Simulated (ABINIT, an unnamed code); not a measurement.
# YbP (Fm-3m): from the cell to the phonon bands, part 3 of 4

Aim: the phonon dispersion of YbP (Fm-3m), checked by a second program.

ABINIT 10.8.3; DFT PBE, scalar-relativistic, plane waves, PseudoDojo norm-conserving, 4f in core pseudopotentials.

So far. Step 4 (Ground state): The cell stands at -3.6 GPa: the relaxation ran with a smoothed and higher cutoff, and the difference is a stress of the finite basis. A stress of this size shows a cutoff too low for these files. Step 5 (Linear response at Γ): The acoustic modes at Γ come out as far as 1.1 cm⁻¹ from zero, where they should vanish, a small numerical error. The relaxed cell has a = 5.551 Å (conventional setting).

**7. Interpolated phonon bands**

anaddb transforms the dynamical matrices to force constants and back along the path; points of the mesh come back as solved, but for the sum rule and, in polar crystals, the LO-TO term at Γ; the rest is interpolation.

anaddb.abi reads:

```
ddb_filepath "all_DDB"
output_file "anaddb.abo"
outdata_prefix "anaddb"
ifcflag 1
ngqpt 2 2 2
nqshft 1
q1shft 0.0 0.0 0.0
asr 1
chneut 0
dipdip 0
dipquad 0
quadquad 0
enunit 0
eivec 0
nph1l 62
qph1l 
    0.0 0.0 0.0 1.0
    0.05 0.0 0.05 1.0
    0.1 0.0 0.1 1.0
    0.15 0.0 0.15 1.0
    0.2 0.0 0.2 1.0
    0.25 0.0 0.25 1.0
    0.3 0.0 0.3 1.0
    0.35 0.0 0.35 1.0
    0.4 0.0 0.4 1.0
    0.45 0.0 0.45 1.0
    0.5 0.0 0.5 1.0
    0.5125 0.025 0.5125 1.0
    0.525 0.05 0.525 1.0
    0.5375 0.075 0.5375 1.0
    0.55 0.1 0.55 1.0
    0.5625 0.125 0.5625 1.0
    0.575 0.15 0.575 1.0
    0.5875 0.175 0.5875 1.0
    0.6 0.2 0.6 1.0
    0.6125 0.225 0.6125 1.0
    0.625 0.25 0.625 1.0
    0.375 0.375 0.75 1.0
    0.3375 0.3375 0.675 1.0
    0.3 0.3 0.6 1.0
    0.2625 0.2625 0.525 1.0
    0.225 0.225 0.45 1.0
    0.1875 0.1875 0.375 1.0
    0.15 0.15 0.3 1.0
    0.1125 0.1125 0.225 1.0
    0.075 0.075 0.15 1.0
    0.0375 0.0375 0.075 1.0
    0.0 0.0 0.0 1.0
    0.05 0.05 0.05 1.0
    0.1 0.1 0.1 1.0
    0.15 0.15 0.15 1.0
    0.2 0.2 0.2 1.0
    0.25 0.25 0.25 1.0
    0.3 0.3 0.3 1.0
    0.35 0.35 0.35 1.0
    0.4 0.4 0.4 1.0
    0.45 0.45 0.45 1.0
    0.5 0.5 0.5 1.0
    0.5 0.475 0.525 1.0
    0.5 0.45 0.55 1.0
    0.5 0.425 0.575 1.0
    0.5 0.4 0.6 1.0
    0.5 0.375 0.625 1.0
    0.5 0.35 0.65 1.0
    0.5 0.325 0.675 1.0
    0.5 0.3 0.7 1.0
    0.5 0.275 0.725 1.0
    0.5 0.25 0.75 1.0
    0.5 0.225 0.725 1.0
    0.5 0.2 0.7 1.0
    0.5 0.175 0.675 1.0
    0.5 0.15 0.65 1.0
    0.5 0.125 0.625 1.0
    0.5 0.1 0.6 1.0
    0.5 0.075 0.575 1.0
    0.5 0.05 0.55 1.0
    0.5 0.025 0.525 1.0
    0.5 0.0 0.5 1.0
```

mrgddb.in reads:

```
all_DDB
merged
3
dfpt_gammao_DDB
dfpt_qo_DS1_DDB
dfpt_qo_DS2_DDB
```

Started as:

```
> mrgddb < mrgddb.in > mrgddb.log
> OMP_NUM_THREADS=1 anaddb anaddb.abi > anaddb.log
```

anaddb.abo, the main output file:

```text
[banners, grids, parts of the stress and lines that vanish by symmetry left out]
-outvars_anaddb: echo values of input variables ----------------------

 Flags :
[...]
Phonon wavevector (reduced coordinates) :  0.00000  0.00000  0.00000
 Phonon energies in Hartree :
[...]
Phonon frequencies in cm-1    :
-  0.000000E+00  0.000000E+00  0.000000E+00  2.360251E+02  2.360251E+02
-  2.360251E+02
[...]
Phonon wavevector (reduced coordinates) :  0.05000  0.00000  0.05000
 Phonon energies in Hartree :
[...]
Phonon frequencies in cm-1    :
-  1.941957E+01  1.941957E+01  3.116056E+01  2.372339E+02  2.372339E+02
-  2.373174E+02
[...]
Phonon wavevector (reduced coordinates) :  0.10000  0.00000  0.10000
 Phonon energies in Hartree :
[...]
Phonon frequencies in cm-1    :
-  3.739816E+01  3.739816E+01  5.956964E+01  2.404751E+02  2.404751E+02
-  2.411437E+02
[...]
Phonon wavevector (reduced coordinates) :  0.15000  0.00000  0.15000
 Phonon energies in Hartree :
[...]
Phonon frequencies in cm-1    :
-  5.279061E+01  5.279061E+01  8.285848E+01  2.447352E+02  2.447352E+02
-  2.472893E+02
[...]
Phonon wavevector (reduced coordinates) :  0.20000  0.00000  0.20000
 Phonon energies in Hartree :
[...]
Phonon frequencies in cm-1    :
-  6.492123E+01  6.492123E+01  9.949881E+01  2.487406E+02  2.487406E+02
-  2.552061E+02
  Phonon wavevector (reduced coordinates) :  0.25000  0.00000  0.25000
 Phonon energies in Hartree :
[...]
Phonon frequencies in cm-1    :
-  7.360983E+01  7.360983E+01  1.091673E+02  2.514059E+02  2.514059E+02
-  2.639109E+02
  Phonon wavevector (reduced coordinates) :  0.30000  0.00000  0.30000
 Phonon energies in Hartree :
[...]
Phonon frequencies in cm-1    :
-  7.911008E+01  7.911008E+01  1.127169E+02  2.521918E+02  2.521918E+02
-  2.722073E+02
  Phonon wavevector (reduced coordinates) :  0.35000  0.00000  0.35000
 Phonon energies in Hartree :
[...]
Phonon frequencies in cm-1    :
-  8.201744E+01  8.201744E+01  1.118194E+02  2.512587E+02  2.512587E+02
-  2.791150E+02
  Phonon wavevector (reduced coordinates) :  0.40000  0.00000  0.40000
 Phonon energies in Hartree :
[...]
Phonon frequencies in cm-1    :
-  8.314983E+01  8.314983E+01  1.086156E+02  2.493781E+02  2.493781E+02
-  2.841133E+02
  Phonon wavevector (reduced coordinates) :  0.45000  0.00000  0.45000
 Phonon energies in Hartree :
[...]
Phonon frequencies in cm-1    :
-  8.337224E+01  8.337224E+01  1.053981E+02  2.476217E+02  2.476217E+02
-  2.870740E+02
  Phonon wavevector (reduced coordinates) :  0.50000  0.00000  0.50000
 Phonon energies in Hartree :
[...]
Phonon frequencies in cm-1    :
-  8.336040E+01  8.336040E+01  1.040707E+02  2.469145E+02  2.469145E+02
-  2.880475E+02
  Phonon wavevector (reduced coordinates) :  0.51250  0.02500  0.51250
 Phonon energies in Hartree :
[...]
Phonon frequencies in cm-1    :
-  8.342443E+01  8.381981E+01  1.040972E+02  2.469373E+02  2.472153E+02
-  2.880450E+02
  Phonon wavevector (reduced coordinates) :  0.52500  0.05000  0.52500
 Phonon energies in Hartree :
[...]
Phonon frequencies in cm-1    :
-  8.361424E+01  8.516892E+01  1.041749E+02  2.470044E+02  2.481085E+02
-  2.880362E+02
  Phonon wavevector (reduced coordinates) :  0.53750  0.07500  0.53750
 Phonon energies in Hartree :
[...]
Phonon frequencies in cm-1    :
-  8.392314E+01  8.732569E+01  1.042983E+02  2.471125E+02  2.495668E+02
-  2.880169E+02
[...]
Phonon wavevector (reduced coordinates) :  0.50000  0.47500  0.52500
 Phonon energies in Hartree :
[...]
Phonon frequencies in cm-1    :
-  9.599060E+01  9.638065E+01  1.545789E+02  2.566132E+02  2.574680E+02
-  3.164710E+02
  Phonon wavevector (reduced coordinates) :  0.50000  0.45000  0.55000
 Phonon energies in Hartree :
[...]
Phonon frequencies in cm-1    :
-  9.543759E+01  9.691699E+01  1.520319E+02  2.558609E+02  2.591481E+02
-  3.141051E+02
  Phonon wavevector (reduced coordinates) :  0.50000  0.42500  0.57500
 Phonon energies in Hartree :
[...]
Phonon frequencies in cm-1    :
-  9.466745E+01  9.770591E+01  1.480081E+02  2.547563E+02  2.616908E+02
-  3.103380E+02
  Phonon wavevector (reduced coordinates) :  0.50000  0.40000  0.60000
 Phonon energies in Hartree :
[...]
Phonon frequencies in cm-1    :
-  9.389504E+01  9.861971E+01  1.427845E+02  2.535001E+02  2.647824E+02
-  3.054300E+02
  Phonon wavevector (reduced coordinates) :  0.50000  0.37500  0.62500
 Phonon energies in Hartree :
[...]
Phonon frequencies in cm-1    :
-  9.339377E+01  9.952864E+01  1.366787E+02  2.523259E+02  2.680839E+02
-  2.997369E+02
  Phonon wavevector (reduced coordinates) :  0.50000  0.35000  0.65000
 Phonon energies in Hartree :
[...]
Phonon frequencies in cm-1    :
-  9.346278E+01  1.003293E+02  1.300292E+02  2.514545E+02  2.712721E+02
-  2.937042E+02
[...]
Phonon wavevector (reduced coordinates) :  0.50000  0.02500  0.52500
 Phonon energies in Hartree :
[...]
Phonon frequencies in cm-1    :
-  8.373062E+01  8.403066E+01  1.041229E+02  2.470249E+02  2.474489E+02
-  2.880414E+02
  Phonon wavevector (reduced coordinates) :  0.50000  0.00000  0.50000
 Phonon energies in Hartree :
[...]
Phonon frequencies in cm-1    :
-  8.336040E+01  8.336040E+01  1.040707E+02  2.469145E+02  2.469145E+02
-  2.880475E+02
-
```

Read from the output:

| Item | Value |
| --- | --- |
| lowest frequency on the path | 0 cm⁻¹ |

Anaddb. The phonon branches at the labelled points (cm⁻¹):

```tsv
point	branch 1	branch 2	branch 3	branch 4	branch 5	branch 6
Γ	0	0	0	236	236	236
halfway	74	74	109	251	251	264
X	83	83	104	247	247	288
halfway	85	94	105	247	254	288
U	88	105	114	248	270	287
jump to K	88	105	114	248	270	287
halfway	81	84	124	242	263	279
Γ	0	0	0	236	236	236
halfway	73	73	115	245	245	277
L	96	96	156	257	257	317
halfway	93	100	137	252	268	300
W	102	102	107	252	278	278
halfway	91	96	105	249	258	287
X	83	83	104	247	247	288
```

The phonon branches as a text plot (rows in cm⁻¹):

```
    311 |                                      *******
    297 |                                     *       **
    284 |        ****************            *          *********
    271 |       *        **  *** *         **        ***** **
    258 |    *****     **       ****      *   ********** *** **
    245 |  ****   ********************  ******          *   *****
    231 |**                         ******
    218 |
    205 |
    192 |
    178 |
    165 |
    152 |                                      ******
    139 |                    **               *      **
    126 |                  **  **            *         **
    112 |      *****     **      *          *            ***
     99 |    **     ************           *   ******************
     86 |   *    **************** **         **               ***
     73 |      **                *        * *
     59 |  * **                   ***      *
     46 |   *                       *    **
     33 | **                         *  **
     20 | *                          *  *
      7 |*                            **
         Γ           X  U|K            Γ         L        W     X
```

All branches are real along the path.

**8. Sums over the zone**

Sums over the zone need many more wavevectors than were solved, so the interpolation is sampled on a dense mesh.

anaddb.abi reads:

```
ddb_filepath "all_DDB"
output_file "anaddb.abo"
outdata_prefix "anaddb"
ifcflag 1
ngqpt 2 2 2
nqshft 1
q1shft 0.0 0.0 0.0
asr 1
chneut 0
dipdip 0
dipquad 0
quadquad 0
prtdos 2
ng2qpt 14 14 14
dosdeltae 4.5563e-06
ntemper 11
temperinc 100.0
tempermin 0.0
```

Started as:

```
> OMP_NUM_THREADS=1 anaddb anaddb.abi > anaddb.log
```

anaddb.abo, the main output file:

```text
-outvars_anaddb: echo values of input variables ----------------------

 Flags :
     ifcflag         1
 Miscellaneous information :
         asr         1
      chneut         0
 Interatomic Force Constants Inputs :
      dipdip         0
     dipquad         0
    quadquad         0
      ifcana         0
      ifcout         0
 Description of grid 1 :
        brav         1
       ngqpt         2         2         2
      nqshft         1
      q1shft
                     0.00000000E+00  0.00000000E+00  0.00000000E+00
 Phonon DOS information :
   dosdeltae  4.55630000E-06
    dossmear  4.55633525E-06
 Description of grid 2 (Fourier interp. or BZ sampling):
      ng2qpt        14        14        14
      ngrids         4
      q2shft         0.00000000E+00  0.00000000E+00  0.00000000E+00

================================================================================

 read the DDB information and perform some checks

  ==== Info on the Cryst% object ====
 Real(R)+Recip(G) space primitive vectors, cartesian coordinates (Bohr,Bohr^-1):
 R(1)=  0.0000000  5.2451611  5.2451611  G(1)= -0.0953260  0.0953260  0.0953260
 R(2)=  5.2451611  0.0000000  5.2451611  G(2)=  0.0953260 -0.0953260  0.0953260
 R(3)=  5.2451611  5.2451611  0.0000000  G(3)=  0.0953260  0.0953260 -0.0953260
 Unit cell volume ucvol=  2.8860676E+02 bohr^3
 Angles (23,13,12)=  6.00000000E+01  6.00000000E+01  6.00000000E+01 degrees
 Time-reversal symmetry is present
 Reduced atomic positions [iatom, xred, symbol]:
    1)    0.5000000  0.5000000  0.5000000  Yb
    2)    0.0000000  0.0000000  0.0000000   P

 DDB file with 3 blocks has been read.

================================================================================

 Calculation of the interatomic forces

       Homogeneous q point set in the B.Z.
 Grid q points  :        8
  1)   0.00000000E+00  0.00000000E+00  0.00000000E+00
  2)   5.00000000E-01  0.00000000E+00  0.00000000E+00
  3)   0.00000000E+00  5.00000000E-01  0.00000000E+00
  4)   5.00000000E-01  5.00000000E-01  0.00000000E+00
  5)   0.00000000E+00  0.00000000E+00  5.00000000E-01
  6)   5.00000000E-01  0.00000000E+00  5.00000000E-01
  7)   0.00000000E+00  5.00000000E-01  5.00000000E-01
  8)   5.00000000E-01  5.00000000E-01  5.00000000E-01

 The interatomic forces have been obtained

================================================================================

 Calculation of phonon density of states

 Average speed of sound partial sums:     0.1632565644E-02 (at units)
-                                   =           3.5715 [km/s]

 Debye frequency from partial sums:     0.9629095176E-03 (Ha)
-                                 =     0.6335640270E+01 (THz)
-Debye temperature from partial sums:     0.3040627768E+03 (K)

 Average speed of sound:     0.1933778447E-02 (at units)
-                      =           4.2305 [km/s]

 Debye frequency from DOS:     0.1140568943E-02 (Ha)
-                        =     0.7504583137E+01 (THz)
-Debye temperature from DOS:     0.3601631864E+03 (K)

-
```

Read from the output:

```yaml
share_of_modes_beyond_3i_cm_minus1_on_the_dense_interpolated_mesh: 0
zero_point_energy_per_atom: 33.98 meV
heat_capacity_at_300_k: 23.14 J/(mol atoms K)
vibrational_entropy_at_300_k: 32.38 J/(mol atoms K)
```

The phonon density of states has structure finer than the step of the table below, so its rows give means over 10 cm⁻¹, whole bins alone (the curve runs from -30 to 346 cm⁻¹). Peaks (cm⁻¹: height): 92.0: 0.143, 250.0: 0.191, 288.0: 0.0831.

Tetrahedra. The phonon density of states by wavenumber; means over each step:

```tsv
wavenumber (cm⁻¹)	phonon density of states (1/cm⁻¹/cell)
0	5.0e-7
10	3.6e-5
20	1.8e-4
30	7.9e-4
40	0.00169
50	0.00313
60	0.00570
70	0.0107
80	0.0270
90	0.0963
100	0.0602
110	0.0203
120	0.0260
130	0.0267
140	0.0153
150	0.00583
160	5.7e-5
170	0
180	0
190	0
200	0
210	0
220	0
230	0
240	0.0156
250	0.104
260	0.0474
270	0.0388
280	0.0235
290	0.0465
300	0.0161
310	0.00711
320	3.5e-4
330	0
```

Harmonic thermodynamic functions per atom, summed over the density of states scaled to three modes an atom; melting is ignored. Thermodynamic functions:

```tsv
T (K)	F_vib (meV/atom)	S (J/mol-atom/K)	C_V (J/mol-atom/K)
0	33.98	0	0
50	33.51	3.278	6.993
100	29.91	10.69	14.68
200	11.9	23.35	21.2
300	-17.24	32.38	23.14
400	-54.46	39.16	23.89
500	-97.93	44.53	24.26
600	-146.4	48.98	24.47
700	-199.2	52.76	24.59
800	-255.6	56.05	24.67
900	-315.3	58.96	24.73
1000	-377.8	61.57	24.77
```

At 300 K the heat capacity has reached 93 % of the Dulong-Petit value.

[end of part 3 of 4]

[Host names and launcher messages were left out of these logs when they were recorded.]

[Logs are printed without paths, hosts, clocks, repeated set-up lines and the standing remarks that a program may print on its own settings, such as how far it seeks lower states.]

[Hosts, paths, dates, database ids (printed as entryN), source tags and the programs' standing remarks are cut or masked in the printed files.]
